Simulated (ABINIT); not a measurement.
Al2O3 (R-3), treated twice.

```
Al O
1.0
     2.39880    1.38495    4.46271
    -2.39880    1.38495    4.46271
     0.00000   -2.76990    4.46271
Al O
4 6
Direct
  0.00000 0.00000 0.00000
  0.50000 0.50000 0.50000
  0.69320 0.69320 0.69320
  0.30680 0.30680 0.30680
  0.39604 0.10797 0.72036
  0.89203 0.27964 0.60396
  0.27964 0.60396 0.89203
  0.72036 0.39604 0.10797
  0.10797 0.72036 0.39604
  0.60396 0.89203 0.27964
```

The cell and positions are those that the Materials Project relaxed with its own functionals (PBE, PBE+U or r2SCAN), kept fixed. This is not the form that Al2O3 usually takes at ambient conditions.

The first (ABINIT, G0W0 on LDA, norm-conserving files, 2×2×2 mesh, 163 bands, screening to 106.1 eV, Godby-Needs plasmon pole) moved the gap on the mesh from 6.04 eV to 8.38 eV.

Question: What gap does the second give (ABINIT, G0W0 on LDA, norm-conserving files, 2×2×2 mesh, 163 bands, screening to 106.1 eV, contour deformation)?

8.40 eV, that is +0.02 eV from the first. These two treatments agree here; that need not hold for other pole counts or grids.

The 2×2×2 mesh is coarse for this cell, which bears on the long-range parts of exchange and screening.

Wall times in the study that this comes from, which may hold more runs than are used here (ABINIT, LDA, Al2O3, 10 atoms, cutoff 36 Ha), on shared hosts:

| run | k-mesh | bands | screening cutoff | frequencies | hardware | wall time |
| --- | --- | --- | --- | --- | --- | --- |
| SCF | 6×6×6 | – | – | – | 8 MPI ranks of Arm Neoverse V2 | 53 s |
| states at fixed density | 2×2×2 | 179 | – | – | 4 MPI ranks × 2 threads of Arm Neoverse V2 | 36 s |
| screening | 2×2×2 | 163 | 3.9 Ha | plasmon pole | 8 MPI ranks of Arm Neoverse V2 | 25 s |
| G0W0 self-energy | 2×2×2 | 163 | 3.9 Ha | plasmon pole | 8 MPI ranks of Arm Neoverse V2 | 29 s |
| screening | 2×2×2 | 163 | 3.9 Ha | – | 8 MPI ranks of Arm Neoverse V2 | 26 s |
| G0W0 self-energy | 2×2×2 | 163 | 3.9 Ha | contour deformation | 8 MPI ranks of Arm Neoverse V2 | 25 s |

Each time is that of one step. Some steps read the files of earlier runs, which need not all be listed here.

[Paths, hosts, dates, memory and timing lines, banners, echoed tables and standing remarks are left out of the program output.]

[Logs are printed without paths, hosts, clocks, repeated set-up lines and the standing remarks that a program may print on its own settings, such as how far it seeks lower states.]

[Runs of the session that timed out or met a known fault of the program may be left out.]

[Hosts, paths, dates, database ids (printed as entryN), source tags and the programs' standing remarks are cut or masked in the printed files.]

[G0W0 gaps are taken among the corrected bands and points alone; a level outside them can change the order at an edge.]

[Where the unnamed code stands beside ABINIT at settings called matched, ABINIT's density can come from a denser mesh and the files from another edition; pairs whose starting gaps differed by over 0.03 eV were left out, so agreement reads better than it is.]
